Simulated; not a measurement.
Consider ZnAu (Pm-3m), space group Pm-3m.

It takes space group Pm-3m (No. 221, cubic). Conventional cell: a = 3.128 Å, b = 3.128 Å, c = 3.128 Å, α = 90.00°, β = 90.00°, γ = 90.00°. Nearest to Zn lie 8 Au at 2.71 Å. Nearest to Au lie 8 Zn at 2.71 Å. Farther neighbours are not listed.

```cif
data_structure
_symmetry_space_group_name_H-M 'P 1'
_symmetry_Int_Tables_number 1
_cell_length_a 3.1280
_cell_length_b 3.1280
_cell_length_c 3.1280
_cell_angle_alpha 90.000
_cell_angle_beta 90.000
_cell_angle_gamma 90.000
_cell_volume 30.61
loop_
_atom_site_label
_atom_site_type_symbol
_atom_site_fract_x
_atom_site_fract_y
_atom_site_fract_z
_atom_site_occupancy
Zn1 Zn 0.50000 0.50000 0.50000 1
Au2 Au 0.00000 0.00000 0.00000 1
```

Method: DFT PBEsol, scalar-relativistic, plane waves, PAW. Run with cutoff 420 eV, 16×16×16 k-mesh, Methfessel-Paxton occupations, smearing width 0.2 eV. With no gap, or one that is small against the smearing, the frequencies hang on the k mesh and the smearing, most of all near Kohn anomalies. The phonon runs are without spin polarisation, although the cell has an odd electron count. Spin-orbit coupling is left out, which can matter for the heavy elements here.

Patterns of degenerate modes are one choice out of their space.

Q: Give the vibrational modes at Γ at this level of theory.

2 atoms give 6 modes, of which three are translations at zero and 3 are optical. In the optical mode the centre of mass rests, so Zn takes the share M(Au)/(M(Zn) + M(Au)) = 75 % of the kinetic energy. The highest mode in this list at Γ lies at 143.8 cm⁻¹.

The modes at Γ (shares of kinetic energy by element, %):

```
mode  frequency (cm⁻¹)  symmetry  Zn %  Au %
   1               0.0  acoustic    25    75
   2               0.0  acoustic    25    75
   3               0.0  acoustic    25    75
   4             143.8       T1u    75    25
   5             143.8       T1u    75    25
   6             143.8       T1u    75    25
```

Displacements in mode 6 (143.8 cm⁻¹), the largest set to 1:
```
Zn1  0.00  0.00  1.00
Au2  0.00  0.00 -0.33
```

Cost of the run (DFPT phonons, PBEsol, ZnAu, 2 atoms, k-mesh 16×16×16, cutoff 420 eV): 16 s of wall time on 4 threads of Arm Neoverse V2, shared host.

[Logs are printed without paths, hosts, clocks, repeated set-up lines and the standing remarks that a program may print on its own settings, such as how far it seeks lower states.]

[Hosts, paths, dates, database ids (printed as entryN), source tags and the programs' standing remarks are cut or masked in the printed files.]
